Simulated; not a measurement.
# MoP2 (Cmc2_1): phonon-mediated transition temperature, part 2 of 2

Aim: the phonon-mediated transition temperature of MoP2 (Cmc2_1) at ambient pressure, over a range of μ*. The cell shown first is a relaxed one, from steps not shown here.

DFT PBEsol, scalar-relativistic, plane waves, PAW; PAW set soft_1.

So far, log mean phonon energy ħω_log (meV): step 2 (coupling and resistivity: q 2×2×2, k 8×8×4, scattering …) 30.2.

## 3. Resistivity: scattering mesh 20×20×12

The next rung changes the scattering mesh, which samples the Fermi surface.

Contents of input.yaml:

```yaml
crystal:
  lattice:
    - [1.5618560642, -5.5722339576, 0.0]
    - [1.5618560642, 5.5722339576, 0.0]
    - [0.0, 0.0, 4.951238737]
  atoms:
    - { symbol: Mo, position: [0.9066726033, 0.0933273967, 0.4976899963] }
    - { symbol: Mo, position: [0.0933273967, 0.9066726033, 0.9976899963] }
    - { symbol: P, position: [0.569915514, 0.430084486, 0.3798942981] }
    - { symbol: P, position: [0.430084486, 0.569915514, 0.8798942981] }
    - { symbol: P, position: [0.2967425304, 0.7032574696, 0.1974167155] }
    - { symbol: P, position: [0.7032574696, 0.2967425304, 0.6974167155] }
kpoints:
  mp_grid: { grid: [8, 8, 4] }
hamiltonian:
  xc: pbesol
  pseudopotentials: { kind: paw, paw: { folder: soft_1 }, xc_functional: pbe }
scf:
  occupations: { method: methfessel_paxton, width: 0.2 }
output:
  eigenvalues: true
phonons:
  method: dfpt
  qmesh: [2, 2, 2]
  temperatures: { t_max: 1000, t_step: 50 }
  qpath:
    path:
      - [[0.0, 0.0, 0.0], [-0.5, 0.5, 0.0], [-0.26964099, 0.73035901, 0.0]]
      - [[0.26964099, 0.26964099, 0.0], [0.0, 0.0, 0.0], [0.0, 0.0, 0.5], [0.26964099, 0.26964099, 0.5]]
      - [[-0.26964099, 0.73035901, 0.5], [-0.5, 0.5, 0.5], [-0.5, 0.5, 0.0]]
      - [[0.0, 0.0, 0.0], [0.0, 0.5, 0.0], [0.0, 0.5, 0.5], [0.0, 0.0, 0.5], [-0.5, 0.5, 0.5]]
    npoints: 10
  electrical_resistivity:
    mesh: [20, 20, 12]
    temperatures: [20.0, 50.0, 80.0, 100.0, 150.0, 200.0, 273.0, 300.0, 400.0, 500.0, 600.0, 800.0]
  superconductivity: { mesh: [20, 20, 12] }
```

On the command line:

```
> dft run input.yaml --threads 8 --pin off --max-ram 20480MiB --backend cpu --events-out ev --progress --plain --runs-dir out
```

Numbers of over 12 decimals in the logs are rounded to 6 here.

Output:

```text
[...]
Crystal: 6 atoms, lattice volume = 86.182 Å³
Basis set: ecut = 420 eV, 1687 PW (Γ), exchange–correlation on 80×80×72 points (8 copies of the dense FFT grid, shifted against one another)
Bands: 30, of which v1, the nominal top of the filled ones, is band 24 counted from 1 (23 counted from 0)
Symmetry: 4 space group operations
k-points: 63 of 256 (time reversal used)
[...]
SCF iter   1: F=—  HF=-12760.724186 eV  |F-HF|=—  |Δ(HF+E_count)|=         —  Δρ=8.24e-2  dr2=7.45e0  ethr=3.10e-3  ⟨swp⟩=6.4  Hψ=9060  notcnv=0
[...]
SCF iter  10: F=-12758.965831 eV  HF=-12758.965831 eV  |F-HF|=3.64e-12  |Δ(HF+E_count)|=  2.73e-11  S|Δr|=    0.00e0  Δρ=8.77e-8  dr2=4.76e-12  ethr=1.00e-12  ⟨swp⟩=11.2  Hψ=10603  notcnv=0
SCF 1 converged in 10 iterations: F = -12758.965831 eV  dr2 = 4.76e-12
[...]
SCF iter   4: F=-12758.965831 eV  HF=-12758.965831 eV  |F-HF|=0.00e0  |Δ(HF+E_count)|=  1.09e-11  S|Δr|=    0.00e0  Δρ=7.00e-8  dr2=4.10e-12  ethr=1.00e-12  ⟨swp⟩=2.3  Hψ=4826  notcnv=0
SCF 2 converged in 4 iterations: F = -12758.965831 eV  dr2 = 4.10e-12
[...]
NSCF: frozen V_eff on 63 k-points
[...]
SCF iter   1: F=—  HF=-12760.724186 eV  |F-HF|=—  |Δ(HF+E_count)|=         —  Δρ=8.24e-2  dr2=7.45e0  ethr=3.10e-3  ⟨swp⟩=6.4  Hψ=9060  notcnv=0
[...]
SCF iter  10: F=-12758.965831 eV  HF=-12758.965831 eV  |F-HF|=5.46e-12  |Δ(HF+E_count)|=  2.91e-11  S|Δr|=    0.00e0  Δρ=8.75e-8  dr2=4.75e-12  ethr=1.00e-12  ⟨swp⟩=3.0  Hψ=4689  notcnv=0
SCF 3 converged in 10 iterations: F = -12758.965831 eV  dr2 = 4.75e-12
[...]
SCF converged after 10 iterations
[...]
Free energy (F): -12758.965831 eV
[...]
Internal energy: -12758.970216 eV  (E = F + TS)
E sigma→0 (E₀):  -12758.966927 eV
Entropy (-TS):   0.004385 eV (0.731 meV/atom)
Fermi energy:    14.938253 eV
[...]
--- Band table (eV; the first three rows and the last of 63) ---
  k-point 0: bands = [... 20 lower, 12.9303, 13.5000, 13.7136, 14.0843, 15.3013, 15.9913, 16.3098, 16.7990, ... 2 higher]
  k-point 1: bands = [... 20 lower, 13.6643, 13.6839, 13.8128, 14.5452, 15.5816, 16.0760, 16.6883, 17.3713, ... 2 higher]
  k-point 2: bands = [... 20 lower, 13.8581, 13.8581, 14.6493, 14.6493, 15.9455, 15.9455, 17.1394, 17.1394, ... 2 higher]
  k-point 62: bands = [... 20 lower, 13.3188, 13.3188, 13.8542, 13.8542, 16.1051, 16.1051, 17.5639, 17.5639, ... 2 higher]
[...]
ASR residual: 5.146e-5 → 0.000e0 eV/Å²; symmetrization residual: 1.591e-7 eV/Å²
  ASR residual per site (eV/Å²): 5.15e-5 5.15e-5 4.50e-5 4.50e-5 2.61e-5 2.61e-5
[...]
--- Phonons (arbitrary-q DFPT): 6 irreducible q on the 2×2×2 mesh ---
[...]
interpolated dispersion: 114 rows × 18 modes
[...]
--- Electrical resistivity: potentials and phonons of a 2×2×2 supercell ---
[...]
at the Fermi level of each mesh (of a tensor a third of its trace):
[...]
20×20×12                     0.5309              2.0241    0.1553    0.1596          29.994
        10×10×6                     0.5133              2.0980    0.1478    0.1562          30.730
          5×5×3                     0.4379              1.6857    0.1264    0.1341          30.643
  resistivity on the deck's mesh, µΩ·cm:
[...]
20.00     6.4278e-3              no     6.6974e-3     7.8715e-3     4.7144e-3       1.1463e-2         1.4157e-2
     50.00     4.0766e-1              no     4.2591e-1     5.0435e-1     2.9273e-1       6.4066e-1         4.7750e-1
     80.00      2.3544e0              no      2.4245e0      3.0131e0      1.6256e0        3.2055e0          2.4909e0
    100.00      4.7091e0              no      4.8201e0      6.1046e0      3.2027e0        5.9510e0          4.8692e0
    150.00      1.3105e1              no      1.3244e1      1.7324e1      8.7471e0        1.4747e1          1.3235e1
    200.00      2.2932e1              no      2.2968e1      3.0645e1      1.5182e1        2.4452e1          2.2952e1
    273.00      3.7304e1              no      3.7127e1      5.0255e1      2.4531e1        3.8524e1          3.7140e1
    300.00      4.2446e1              no      4.2207e1      5.7271e1      2.7862e1        4.3581e1          4.2216e1
    400.00      6.0519e1              no      6.0233e1      8.1774e1      3.9549e1        6.1504e1          6.0073e1
    500.00      7.7118e1              no      7.7140e1      1.0386e2      5.0349e1        7.8207e1          7.6512e1
    600.00      9.2438e1              no      9.3119e1      1.2372e2      6.0470e1        9.3840e1          9.1716e1
    800.00      1.2018e2              no      1.2296e2      1.5821e2      7.9370e1        1.2271e2          1.1934e2
[...]
vibrations of 8 cells: unjudged by the run; compare a larger repeat
[...]
--- Superconductivity: potentials and phonons of a 2×2×2 supercell ---
           mesh         λ    ħω_log (meV)  μ* declared at (meV)
       20×20×12    0.1553          29.994               34.667
        10×10×6    0.1478          30.730               35.106
          5×5×3    0.1264          30.643               34.721
  λ by the species' shares of the modes' patterns: Mo 0.0686, P 0.0867
[...]
0.08      0.000         0.000    none_found    none_found    none_found    none_found     none_found
      0.10      0.000         0.000    none_found    none_found    none_found    none_found     none_found
      0.12      0.000         0.000    none_found    none_found    none_found    none_found     none_found
      0.13      0.000         0.000    none_found    none_found    none_found    none_found     none_found
      0.14      0.000         0.000    none_found    none_found    none_found    none_found     none_found
      0.16          -             -    none_found    none_found    none_found    none_found     none_found
      0.20          -             -    none_found    none_found    none_found    none_found     none_found
  none_found: no transition down to 0.1 K
[...]
vibrations of 8 cells: unjudged by the run; compare a larger repeat
[...]
```

The job ended after 5.9 min (8 threads of Arm Neoverse V2, shared host; peak memory 3 GiB).

Numbers from this step:

```yaml
resistivity_at_300_k: 42.45 μΩ cm, mean of the axes
coupling_constant_lambda: 0.1553
density_of_states_at_the_fermi_level: 0.5309 states/eV a spin and cell
log_mean_phonon_energy_omega_log: 29.99 meV
transport_coupling_constant_lambda_tr: 0.1681, 0.1649, 0.1459 (xx, yy, zz)
drude_plasma_energy: 2.017, 1.708, 2.303 eV (xx, yy, zz)
resistivity_times_mean_free_path: 43.03, 98.94, 35.47 × 10⁻¹⁶ Ω m² (xx, yy, zz)
second_moment_phonon_energy_omega: 34.67 meV
```

An empty cell: under 1 mK by a formula, or no transition down to the floor of the Eliashberg search. Transition temperatures:

```csv
μ*,McMillan Tc (K),Allen–Dynes Tc (K)
0.08,-,-
0.1,-,-
0.12,-,-
0.13,-,-
0.14,-,-
0.16,-,-
0.2,-,-
```

The Eliashberg function α²F has structure finer than the step of the table below, so its rows give means over 2 meV, whole bins alone (the curve runs from 0.262 to 66.7 meV). Peaks (meV: height): α²F 23.8: 0.112, 27.5: 0.153, 37.4: 0.0984, 41.6: 0.324, 43.7: 0.127, 48.9: 0.0989, 60.4: 0.0434; α²F tr 27.5: 0.149, 30.1: 0.101, 37.4: 0.135, 41.6: 0.410, 43.7: 0.174, 50.0: 0.103, 60.4: 0.0783.

The Eliashberg function α²F by phonon energy; means over each step:

```csv
phonon energy (meV),α²F,α²F tr
2,3.0e-6,0
4,2.3e-4,8.2e-5
6,0.00106,4.3e-4
8,0.00215,0.00116
10,0.00381,0.00244
12,0.00675,0.00456
14,0.0117,0.00796
16,0.0191,0.0134
18,0.0235,0.0201
20,0.0284,0.0314
22,0.0427,0.0418
24,0.0938,0.0616
26,0.0783,0.0703
28,0.101,0.0879
30,0.0559,0.0731
32,0.0321,0.0469
34,0.0467,0.0666
36,0.0417,0.0458
38,0.0538,0.0743
40,0.0275,0.0373
42,0.207,0.229
44,0.0887,0.119
46,0.0412,0.0615
48,0.0543,0.0601
50,0.0806,0.0854
52,0.0411,0.0238
54,0.00831,0.00468
56,0,0
58,0,0
60,0.0165,0.0289
62,0.0299,0.0420
64,0.0194,0.0229
```

The Eliashberg function α²F has structure finer than the step of the table below, so its rows give means over 2 meV, whole bins alone (the curve runs from 0.262 to 66.7 meV). Peaks (meV: height): α²F 23.8: 0.112, 27.5: 0.153, 37.4: 0.0984, 41.6: 0.324, 43.7: 0.127, 48.9: 0.0989, 60.4: 0.0434; Mo 23.8: 0.0771, 27.5: 0.104, 33.2: 0.0233, 37.4: 0.0256, 42.1: 0.0635; P 27.5: 0.0487, 37.4: 0.0729, 41.6: 0.270, 43.7: 0.104, 48.9: 0.0825, 60.4: 0.0429.

Eliashberg function α²F against phonon energy; means over each step:

```csv
phonon energy (meV),α²F,Mo,P
2,3.0e-6,3.0e-6,0
4,2.3e-4,1.5e-4,8.2e-5
6,0.00106,6.6e-4,4.0e-4
8,0.00215,0.00129,8.1e-4
10,0.00381,0.00233,0.00146
12,0.00675,0.00417,0.00261
14,0.0117,0.00721,0.00443
16,0.0191,0.0120,0.00711
18,0.0235,0.0149,0.00861
20,0.0284,0.0178,0.0106
22,0.0427,0.0273,0.0154
24,0.0938,0.0638,0.0300
26,0.0783,0.0533,0.0250
28,0.101,0.0685,0.0321
30,0.0559,0.0339,0.0220
32,0.0321,0.0107,0.0214
34,0.0467,0.0197,0.0270
36,0.0417,0.0124,0.0293
38,0.0538,0.0145,0.0393
40,0.0275,0.00545,0.0220
42,0.207,0.0380,0.169
44,0.0887,0.0157,0.0730
46,0.0412,0.00805,0.0332
48,0.0543,0.00970,0.0446
50,0.0806,0.0119,0.0687
52,0.0411,0.00468,0.0364
54,0.00831,6.3e-4,0.00766
56,0,0,0
58,0,0,0
60,0.0165,1.9e-4,0.0163
62,0.0299,3.2e-4,0.0295
64,0.0194,2.2e-4,0.0192
```

## 4. Results

| Property | Result |
| --- | --- |
| meshes | q 2×2×2, k 8×8×4, scattering 20×20×12 |
| coupling constant λ | 0.155 |
| log mean phonon energy ħω_log | 30.0 meV |

In words: In the last run (PBEsol, q 2×2×2, k 8×8×4, scattering 20×20×12), with λ = 0.16 and ħω_log = 30.0 meV, Tc at μ* = 0.13 is under 1 mK by the formulas. In that run Allen and Dynes's formula gives no transition above 0.05 K at μ* = 0.10 or more. By the run's own test λ is not converged in the fine mesh: it moves by 5 % between the two finest, and by up to 25 % in the other runs. The run's transport test calls it not converged in the mesh; ρ(300 K) moves by 13 % in the component that moves most. These meshes are coarse. Over the runs, λ takes the values 0.168 and 0.155, in the order shown. μ* is a typed number, phonons are harmonic, and spin fluctuations are left out; with λ this near or under μ*(1 + 0.62 λ), the formulas give Tc only to its order of magnitude, or none.

[Logs are printed without paths, hosts, clocks, repeated set-up lines and the standing remarks that a program may print on its own settings, such as how far it seeks lower states.]

[Hosts, paths, dates, database ids (printed as entryN), source tags and the programs' standing remarks are cut or masked in the printed files.]
